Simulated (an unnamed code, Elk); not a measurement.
**HfTeO (model structure) sheet: optical absorption**

Wanted: the polarisability per area and the absorbance of a HfTeO (model structure) sheet. The cell was made here by substitution or stacking, whether or not such a phase is known. The cell is first relaxed with the unnamed code.

Main program and level: Elk 11.2.3 (patched build); DFT, PBE, all-electron APW+lo, Dirac cores, scalar-relativistic bands, independent-particle optical response without local fields.

### 1. The starting structure

The cell holds 3 atoms: 1 Hf, 1 Te and 1 O. Its edges and angles: a = 3.495 Å, b = 3.495 Å, c = 29.552 Å, α = 90.0°, β = 90.0°, γ = 120.0°. All S replaced by O in a single layer of HfTeS. Vacuum lies along c. The height across the vacuum is the one that the program set for its solve, not the one typed.

### 2. Relaxation

Spectra hang on bond lengths, so the cell is first brought to its minimum.

This step: DFT, PBE, plane-wave PAW, default files, scalar-relativistic, relaxation (unnamed code).

Contents of input.yaml:

```yaml
crystal:
  lattice:
    - [3.4949997659, 2.9e-09, 0.0]
    - [-1.7474998855, 3.0267585821, 0.0]
    - [0.0, 0.0, 19.13981469]
  atoms:
    - { symbol: Hf, position: [0.3333333333, 0.6666666667, 0.48583828] }
    - { symbol: Te, position: [0.0, 0.0, 0.57513553] }
    - { symbol: O, position: [0.6666666667, 0.3333333333, 0.42486447] }
  periodic: [true, true, false]
kpoints:
  mp_grid: { grid: [7, 7, 1] }
scf:
  occupations: { method: fermi_dirac, width: 0.05 }
hamiltonian:
  xc: pbe
output:
  forces: true
  stress: true
relax:
  f_tol: 0.02
  max_steps: 50
  cell: {}
```

On the command line:

```
dft run input.yaml --threads 4 --pin off --max-ram 8192MiB --backend cpu --events-out ev --progress --plain --runs-dir out
```

Numbers of over 12 decimals in the logs are rounded to 6 here.

Log:

```text
Warning: crystal.periodic: the lattice vector that does not repeat stood 0.000° off the slab's normal, 19.140 Å along it as the deck builds it. The run solves the slab on a vector along the normal, 29.552 Å long, with every atom where it was (on the deck's vector they left 16.26 Å outside them, and the widest stretch free of ions among them is 1.71 Å). A fractional position that the run reports is one of the run's ce [...]
crystal.periodic: the lattice vector that does not repeat stood 0.000° off the slab's normal, 19.140 Å along it as the deck builds it. The run solves the slab on a vector along the normal, 29.552 Å long, with every atom where it was (on the deck's vector they left 16.26 Å outside them, and the widest stretch free of ions among them is 1.71 Å). A fractional position that the run reports is one of the run's cell, which [...]
Engine: dft, aarch64-unknown-linux-gnu
Pseudopotentials: kind: paw
Pseudopotential: Hf, paw, valence charge 26, recommended cutoff 420 eV (normal), Hf.paw
Pseudopotential: Te, paw, valence charge 16, recommended cutoff 420 eV (normal), Te.paw
Pseudopotential: O, paw, valence charge 6, recommended cutoff 420 eV (normal), O.paw
Functional definition: PBE
  parameter kappa = 0.804
  parameter beta = 0.066725
  exchange = pbe_x(kappa = kappa, mu = beta*pi^2/3)
  correlation = pbe_c(beta = beta)
Crystal: 3 atoms, lattice volume = 312.620 Å³
Basis set: ecut = 420 eV, 6093 PW (Γ), exchange–correlation on 48×48×400 points (8 copies of the dense FFT grid, shifted against one another)
Bands: 29, of which v1, the nominal top of the filled ones, is band 24 counted from 1 (23 counted from 0)
Symmetry: 6 space group operations
Space group: P3m1 (ITA 156), of the structure as read, at distance tolerance 6.8e-5 Å
k-points: 8 of 49 (time reversal used)
Non-local potential: Hf, projectors of the file, l = 0: 3, l = 1: 2, l = 2: 2, l = 3: 3
Non-local potential: Te, projectors of the file, l = 0: 2, l = 1: 2, l = 2: 2, l = 3: 2
Non-local potential: O, projectors of the file, l = 0: 2, l = 1: 2, l = 2: 1
PAW form: soft (Blöchl's): semilocal exchange-correlation on the pseudo side does not see the compensation charge
PAW one-centre angular grid: Hf, 590 points (default); XC on 64 Gauss nodes
PAW one-centre angular grid: Te, 590 points (default); XC on 64 Gauss nodes
PAW one-centre angular grid: O, 110 points (default); XC on 64 Gauss nodes
Initial density: superposition of atomic densities (neutral atoms: chi_scale 0, normalization atom), corrected by the library's trained network
Initial wavefunctions: pseudopotential atomic-orbital guess
Functional: x = pbe(κ = 0.804, μ = 0.219515), c = pbe(β = 0.066725)
SCF iter   1: F=—  HF=-23270.375709 eV  |F-HF|=—  |Δ(HF+E_count)|=         —  Δρ=4.33e-3  dr2=2.82e-1  ethr=1.77e-3  ⟨swp⟩=13.0  Hψ=1567  notcnv=0
preconditioner: auto → LDOS  [insulator: Δε(μ)=0.351 eV  Ē_g=12.314 eV  σ=0.050 eV  W_gap=0.93  n_scr=18 (ndim 8)  ℏωp=11.5 eV  f_vac=0.789  D(μ)=0.16/eV (n_scr^D=2)  ε∞_Penn≈1.9  β→1.0]
SCF iter   2: F=—  HF=-23270.487387 eV  |F-HF|=—  |Δ(HF+E_count)|=   1.12e-1  Δρ=9.11e-3  dr2=1.37e0  ethr=5.87e-4  ⟨swp⟩=5.2  Hψ=534  notcnv=0  defer=1  recentre
SCF iter   3: F=—  HF=-23270.351564 eV  |F-HF|=—  |Δ(HF+E_count)|=   1.36e-1  Δρ=1.26e-3  dr2=2.68e-2  ethr=5.87e-4  ⟨swp⟩=5.4  Hψ=494  notcnv=0  defer=1
SCF iter   4: F=—  HF=-23270.349638 eV  |F-HF|=—  |Δ(HF+E_count)|=   1.93e-3  Δρ=5.17e-4  dr2=1.08e-3  ethr=5.58e-5  ⟨swp⟩=3.2  Hψ=463  notcnv=0  defer=1
SCF iter   5: F=—  HF=-23270.349699 eV  |F-HF|=—  |Δ(HF+E_count)|=   6.15e-5  Δρ=2.63e-4  dr2=2.25e-4  ethr=2.25e-6  ⟨swp⟩=3.1  Hψ=503  notcnv=0  defer=1
SCF iter   6: F=—  HF=-23270.349784 eV  |F-HF|=—  |Δ(HF+E_count)|=   8.45e-5  Δρ=2.94e-4  dr2=4.17e-4  ethr=4.68e-7  ⟨swp⟩=3.1  Hψ=522  notcnv=0  defer=1
SCF iter   7: F=—  HF=-23270.349701 eV  |F-HF|=—  |Δ(HF+E_count)|=   8.30e-5  Δρ=1.57e-4  dr2=1.05e-4  ethr=4.68e-7  ⟨swp⟩=2.4  Hψ=423  notcnv=0  defer=1
SCF iter   8: F=—  HF=-23270.349674 eV  |F-HF|=—  |Δ(HF+E_count)|=   2.65e-5  Δρ=5.98e-5  dr2=1.60e-5  ethr=2.20e-7  ⟨swp⟩=2.2  Hψ=427  notcnv=0  defer=1
SCF iter   9: F=—  HF=-23270.349658 eV  |F-HF|=—  |Δ(HF+E_count)|=   1.66e-5  Δρ=5.11e-6  dr2=7.19e-8  ethr=2.08e-10  ⟨swp⟩=8.0  Hψ=1596  notcnv=0
SCF iter  10: F=-23270.349658 eV  HF=-23270.349658 eV  |F-HF|=2.06e-8  |Δ(HF+E_count)|=   2.32e-8  Δρ=1.86e-6  dr2=6.50e-9  ethr=1.50e-10  ⟨swp⟩=3.5  Hψ=963  notcnv=0
SCF 1 converged in 10 iterations: F = -23270.349658 eV  dr2 = 6.50e-9
  greatest PAW one-centre occupation: 0.998 electrons in one spin orbital (limit 2), on the Hf atom at site 0 (counted from 0), in its partial waves of l = 0
relax step   1: F+E_penalty+E_count = -23270.34965775 eV  Δ(F+E_penalty+E_count) = +0.000e0 eV  max|allowed force component| = 7.570e0 eV/Å  Δτ_max = 0.0000 Å  P = +5.151 N/m  Ω = 312.620 Å³  fix = [c, alpha, beta]  reactions: c +0.000 N/m  (10 SCF iters, dr2 threshold 1.00e-7 eV, accepted)
Crystal: 3 atoms, lattice volume = 314.576 Å³
Basis set: ecut = 420 eV, 6141 PW (Γ), exchange–correlation on 48×48×400 points (8 copies of the dense FFT grid, shifted against one another)
Initial density: handed on by an earlier stage of this run
Initial wavefunctions: those handed on with the density
iter 1 solved again at ethr=1.87e-3 eV; its pass at ethr=3.10e-3 eV (dr2=8.98e-1 eV) is discarded
SCF iter   1: F=—  HF=-23271.743395 eV  |F-HF|=—  |Δ(HF+E_count)|=         —  Δρ=7.66e-3  dr2=8.98e-1  ethr=1.87e-3  ⟨swp⟩=2.0  Hψ=1591  notcnv=0
preconditioner: auto → LDOS  [insulator: Δε(μ)=0.758 eV  Ē_g=12.530 eV  σ=0.050 eV  W_gap=0.77  n_scr=18 (ndim 8)  ℏωp=11.5 eV  f_vac=0.782  D(μ)=1.30/eV (n_scr^D=8)  ε∞_Penn≈1.8  β→1.0]
SCF iter   2: F=—  HF=-23271.659099 eV  |F-HF|=—  |Δ(HF+E_count)|=   8.43e-2  Δρ=6.58e-3  dr2=3.75e-1  ethr=1.87e-3  ⟨swp⟩=4.6  Hψ=665  notcnv=0
SCF iter   3: F=—  HF=-23271.613750 eV  |F-HF|=—  |Δ(HF+E_count)|=   4.53e-2  Δρ=1.22e-3  dr2=5.55e-2  ethr=7.80e-4  ⟨swp⟩=4.4  Hψ=571  notcnv=0
SCF iter   4: F=—  HF=-23271.612307 eV  |F-HF|=—  |Δ(HF+E_count)|=   1.44e-3  Δρ=8.86e-4  dr2=2.66e-3  ethr=1.16e-4  ⟨swp⟩=3.6  Hψ=378  notcnv=0
SCF iter   5: F=—  HF=-23271.612280 eV  |F-HF|=—  |Δ(HF+E_count)|=   2.67e-5  Δρ=3.20e-4  dr2=3.31e-4  ethr=5.54e-6  ⟨swp⟩=3.0  Hψ=504  notcnv=0
SCF iter   6: F=—  HF=-23271.612482 eV  |F-HF|=—  |Δ(HF+E_count)|=   2.01e-4  Δρ=1.34e-4  dr2=6.67e-5  ethr=6.89e-7  ⟨swp⟩=3.0  Hψ=490  notcnv=0
SCF iter   7: F=—  HF=-23271.612448 eV  |F-HF|=—  |Δ(HF+E_count)|=   3.40e-5  Δρ=3.63e-5  dr2=2.57e-6  ethr=1.39e-7  ⟨swp⟩=2.9  Hψ=458  notcnv=0
[...]
Crystal: 3 atoms, lattice volume = 320.191 Å³
Basis set: ecut = 420 eV, 6225 PW (Γ), exchange–correlation on 48×48×400 points (8 copies of the dense FFT grid, shifted against one another)
iter 1 solved again at ethr=2.66e-4 eV; its pass at ethr=3.10e-3 eV (dr2=1.27e-1 eV) is discarded
SCF iter   1: F=—  HF=-23271.718458 eV  |F-HF|=—  |Δ(HF+E_count)|=         —  Δρ=3.48e-3  dr2=1.27e-1  ethr=2.66e-4  ⟨swp⟩=2.2  Hψ=1681  notcnv=0
preconditioner: auto → LDOS  [insulator: Δε(μ)=0.812 eV  Ē_g=12.586 eV  σ=0.050 eV  W_gap=0.80  n_scr=18 (ndim 8)  ℏωp=11.4 eV  f_vac=0.788  D(μ)=1.48/eV (n_scr^D=8)  ε∞_Penn≈1.8  β→1.0]
SCF iter   2: F=—  HF=-23271.685829 eV  |F-HF|=—  |Δ(HF+E_count)|=   3.26e-2  Δρ=2.55e-3  dr2=1.91e-2  ethr=2.65e-4  ⟨swp⟩=5.0  Hψ=602  notcnv=0  defer=1
SCF iter   3: F=—  HF=-23271.684189 eV  |F-HF|=—  |Δ(HF+E_count)|=   1.64e-3  Δρ=5.89e-4  dr2=2.52e-3  ethr=3.97e-5  ⟨swp⟩=3.1  Hψ=466  notcnv=0
SCF iter   4: F=—  HF=-23271.684165 eV  |F-HF|=—  |Δ(HF+E_count)|=   2.41e-5  Δρ=1.96e-4  dr2=1.63e-4  ethr=5.26e-6  ⟨swp⟩=2.8  Hψ=467  notcnv=0
SCF iter   5: F=—  HF=-23271.684171 eV  |F-HF|=—  |Δ(HF+E_count)|=   5.57e-6  Δρ=6.10e-5  dr2=1.97e-5  ethr=3.41e-7  ⟨swp⟩=3.8  Hψ=584  notcnv=0
SCF iter   6: F=—  HF=-23271.684171 eV  |F-HF|=—  |Δ(HF+E_count)|=   2.45e-7  Δρ=2.46e-5  dr2=4.93e-6  ethr=4.11e-8  ⟨swp⟩=2.9  Hψ=501  notcnv=0
SCF iter   7: F=-23271.684171 eV  HF=-23271.684170 eV  |F-HF|=1.49e-6  |Δ(HF+E_count)|=   1.30e-6  Δρ=7.96e-6  dr2=1.30e-7  ethr=6.25e-10  ⟨swp⟩=6.0  Hψ=1474  notcnv=0
SCF 3 converged in 7 iterations: F = -23271.684171 eV  dr2 = 1.30e-7
relax step   3: F+E_penalty+E_count = -23271.68417111 eV  Δ(F+E_penalty+E_count) = -7.172e-2 eV  max|allowed force component| = 2.000e-1 eV/Å  Δτ_max = 0.1026 Å  P = +0.270 N/m  Ω = 320.191 Å³  energy of the carried Pulay correction = -2.134e-3 eV  fix = [c, alpha, beta]  reactions: c +0.000 N/m  (7 SCF iters, dr2 threshold 3.00e-7 eV, accepted)
[...]
relax step   4: F+E_penalty+E_count = -23271.68605617 eV  Δ(F+E_penalty+E_count) = -1.885e-3 eV  max|allowed force component| = 3.528e-2 eV/Å  Δτ_max = 0.0117 Å  P = +0.127 N/m  Ω = 319.790 Å³  energy of the carried Pulay correction = -2.022e-3 eV  fix = [c, alpha, beta]  reactions: c +0.000 N/m  (5 SCF iters, dr2 threshold 3.00e-7 eV, accepted)
[...]
relax step   5: F+E_penalty+E_count = -23271.68604887 eV  Δ(F+E_penalty+E_count) = +7.300e-6 eV  max|allowed force component| = 5.509e-3 eV/Å  Δτ_max = 0.0015 Å  P = +0.006 N/m  Ω = 320.135 Å³  energy of the carried Pulay correction = -2.118e-3 eV  fix = [c, alpha, beta]  reactions: c +0.000 N/m  (4 SCF iters, dr2 threshold 7.78e-8 eV, accepted)
[...]
relax step   6: F+E_penalty+E_count = -23271.68867109 eV  Δ(F+E_penalty+E_count) = -2.622e-3 eV  max|allowed force component| = 5.636e-3 eV/Å  Δτ_max = 0.0000 Å  P = +0.058 N/m  Ω = 320.135 Å³  fix = [c, alpha, beta]  reactions: c +0.000 N/m  stress off target by 5.85e-2 N/m on what of the cell is left free  SCF on the basis re-selected at this cell (its energy is not comparable with the rows above)  (7 SCF iters)
[...]
relax step   7: F+E_penalty+E_count = -23271.68861009 eV  Δ(F+E_penalty+E_count) = +6.100e-5 eV  max|allowed force component| = 1.804e-3 eV/Å  Δτ_max = 0.0008 Å  P = +0.001 N/m  Ω = 320.408 Å³  energy of the carried Pulay correction = -8.064e-5 eV  fix = [c, alpha, beta]  reactions: c +0.000 N/m  (5 SCF iters, dr2 threshold 5.15e-9 eV, accepted)
iter 1 solved again at ethr=9.54e-7 eV; its pass at ethr=3.10e-3 eV (dr2=4.58e-4 eV) is discarded
SCF iter   1: F=—  HF=-23271.688404 eV  |F-HF|=—  |Δ(HF+E_count)|=         —  Δρ=1.94e-5  dr2=3.20e-8  ethr=9.54e-7  ⟨swp⟩=5.2  Hψ=2318  notcnv=0
eigensolver tolerance schedule: the retry pair's looser diagonalisation over-reported the residual by 14293.96 of it (diagonalisation noise at an unbounded share of the residual, at the tolerance the schedule requests for it); recorded, not acted on — ethr = c·dr2/N_el stays at c = 1.0e-1
preconditioner: auto → LDOS  [insulator: Δε(μ)=0.724 eV  Ē_g=12.513 eV  σ=0.050 eV  W_gap=0.87  n_scr=18 (ndim 8)  ℏωp=11.4 eV  f_vac=0.788  D(μ)=1.49/eV (n_scr^D=8)  ε∞_Penn≈1.8  β→1.0]
SCF iter   2: F=—  HF=-23271.688704 eV  |F-HF|=—  |Δ(HF+E_count)|=   3.00e-4  Δρ=2.91e-6  dr2=3.17e-8  ethr=6.67e-11  ⟨swp⟩=6.9  Hψ=1036  notcnv=0
SCF iter   3: F=—  HF=-23271.688704 eV  |F-HF|=—  |Δ(HF+E_count)|=   1.23e-8  Δρ=8.93e-7  dr2=4.99e-9  ethr=6.61e-11  ⟨swp⟩=2.1  Hψ=436  notcnv=0
SCF iter   4: F=—  HF=-23271.688704 eV  |F-HF|=—  |Δ(HF+E_count)|=   9.87e-8  Δρ=2.70e-7  dr2=2.08e-10  ethr=1.04e-11  ⟨swp⟩=3.1  Hψ=564  notcnv=0
SCF iter   5: F=—  HF=-23271.688704 eV  |F-HF|=—  |Δ(HF+E_count)|=   1.01e-7  Δρ=1.41e-7  dr2=9.28e-11  ethr=1.00e-12  ⟨swp⟩=3.6  Hψ=543  notcnv=0
SCF iter   6: F=-23271.688704 eV  HF=-23271.688704 eV  |F-HF|=1.23e-8  |Δ(HF+E_count)|=   6.84e-9  Δρ=3.51e-8  dr2=4.64e-12  ethr=1.00e-12  ⟨swp⟩=8.8  Hψ=1653  notcnv=0
SCF 8 converged in 6 iterations: F = -23271.688704 eV  dr2 = 4.64e-12
relax step   8: F+E_penalty+E_count = -23271.68870408 eV  Δ(F+E_penalty+E_count) = -9.400e-5 eV  max|allowed force component| = 1.795e-3 eV/Å  Δτ_max = 0.0000 Å  P = +0.002 N/m  Ω = 320.408 Å³  fix = [c, alpha, beta]  reactions: c +0.000 N/m  stress off target by 2.09e-3 N/m on what of the cell is left free  SCF on the basis re-selected at this cell (its energy is not comparable with the rows above)  (6 SCF iters)
basis re-selected at this cell: Δ(F+E_penalty+E_count) = -9.400e-5 eV, ΔP = +0.001 N/m vs the last step (what re-selecting the basis moved, of the pressure what is left beyond the Pulay correction that the steps carried, after the strain that the cell walked since its last selection, with what the two solves' SCF thresholds leave and, on support functions, any second-order correction that the steps lacked; it is no m [...]
SCF converged after 6 iterations
Free energy (F): -23271.688704 eV
Harris-Foulkes:  -23271.688704 eV  (|F-HF|=1.23e-8)
Internal energy: -23271.674077 eV  (E = F + TS)
E sigma→0 (E₀):  -23271.681390 eV
Entropy (-TS):   -0.014627 eV (-4.876 meV/atom)
Fermi energy:    -3.058356 eV
--- Per-component energies (eV) ---
  E_band       = -1159.595452
  E_kinetic    = 776.122134
  E_local      = -123938.463060  (includes V_loc(G=0)·N_el)
  E_nonlocal   = -1506.304946
  E_hartree    = 61481.154110
  E_xc         = -497.641379
  E_vxc        = -463.877584  (∫ρ·V_xc dr)
  E_paw        = -11746.618315  (= ΣΔE_a)
  E_vpaw       = 1010.617605  (= ΣTr[D̂ρ^β])
  E_aug_tail   = 0.002247  (compensation charges beyond the density's cutoff)
  E_ewald      = 52160.075132
  E_smearing   = -0.014627  (= −TS)
  E_closure    = -0.000000  (closes the sum)
  Σ components = -23271.688704   (vs F -23271.688704, Δ=0.00e0)
--- Forces (eV/Å), atoms counted from 1 ---
  atom   1  Hf     0.00000000     0.00000000    -0.00179415
  atom   2  Te    -0.00000000     0.00000000     0.00013065
  atom   3  O      0.00000000    -0.00000000     0.00166471
  max |Σ_I F_I| component: 1.22e-6 eV/Å
--- 2D stress c σ (N/m, compression-positive) ---
        0.002086       0.000000      -0.000000
       -0.000000       0.002086      -0.000000
       -0.000000      -0.000000       0.000000
  P = ½ c Tr σ = 0.0021 N/m
--- Relaxed structure (6 steps of the walk, 6 accepted, 2 SCFs on fresh bases) ---
  F+E_penalty+E_count = -23271.68870408 eV   max|allowed force component| = 1.795e-3 eV/Å   (the final SCF, on the basis selected at the relaxed cell)
  cell:  # Å, volume = 320.4079 Å³
    - [3.538266, 2.958419103535654e-9, 0]
    - [-1.769133, 3.064228, 0]
    - [0, 0, 29.552320]
  atoms:
    - { symbol: Hf, position: [0.333333, 0.666667, 0.306454] }
    - { symbol: Te, position: [0, 0, 0.374589] }
    - { symbol: O, position: [0.666667, 0.333333, 0.281274] }
```

Elapsed: 16 s, on 4 threads of Arm Neoverse V1, shared host; peak memory 0.6 GiB; 56 s of CPU time.

With the open boundary the program solves in a cell lengthened to 29.6 Å along the normal; volumes below are of that cell.

Relaxation path:

```tsv
step	energy less that of the first step (eV)	largest force component (eV/Å)	volume (Å³)
1	0.0000	7.5703	312.62
2	-1.2628	1.1295	314.58
3	-1.3345	0.2000	320.19
4	-1.3364	0.0353	319.79
5	-1.3364	0.0055	320.13
6*	-1.3390	0.0056	320.13
7	-1.3390	0.0018	320.41
8*	-1.3390	0.0018	320.41
```

Relaxation steps marked * repeat the geometry before them on a plane-wave basis chosen anew for their cell, so energy and pressure can jump there.

The run keeps the 6 symmetry operations that it works with, so distortions that break them were not tested.

```tsv
cell as run	before	after	change
a (Å)	3.495	3.538	+1.2 %
b (Å)	3.495	3.538	+1.2 %
```

The atoms that moved most (Å, along periodic axes as changes of fractional coordinates times the final cell, across vacuum about the mean position):

```tsv
atom	dx	dy	dz	length
Hf1	0.000	0.000	-0.242	0.242
O3	0.000	0.000	0.180	0.180
Te2	0.000	0.000	0.062	0.062
```

Final coordinates:

```xyz
3
Lattice="3.5383 0.0000 0.0000 -1.7691 3.0642 0.0000 0.0000 0.0000 29.5523" Properties=species:S:1:pos:R:3
Hf    0.0000    2.0428    9.0564
Te    0.0000    0.0000   11.0700
O     1.7691    1.0214    8.3123
```

The relaxation ends with a largest force component of 0.0018 eV/Å.

(Part 1 of 2 ends here.)

[Machine, clock and banner lines and Python warnings are left out of the logs.]

[Logs are printed without paths, hosts, clocks, repeated set-up lines and the standing remarks that a program may print on its own settings, such as how far it seeks lower states.]

[Hosts, paths, dates, database ids (printed as entryN), source tags and the programs' standing remarks are cut or masked in the printed files.]
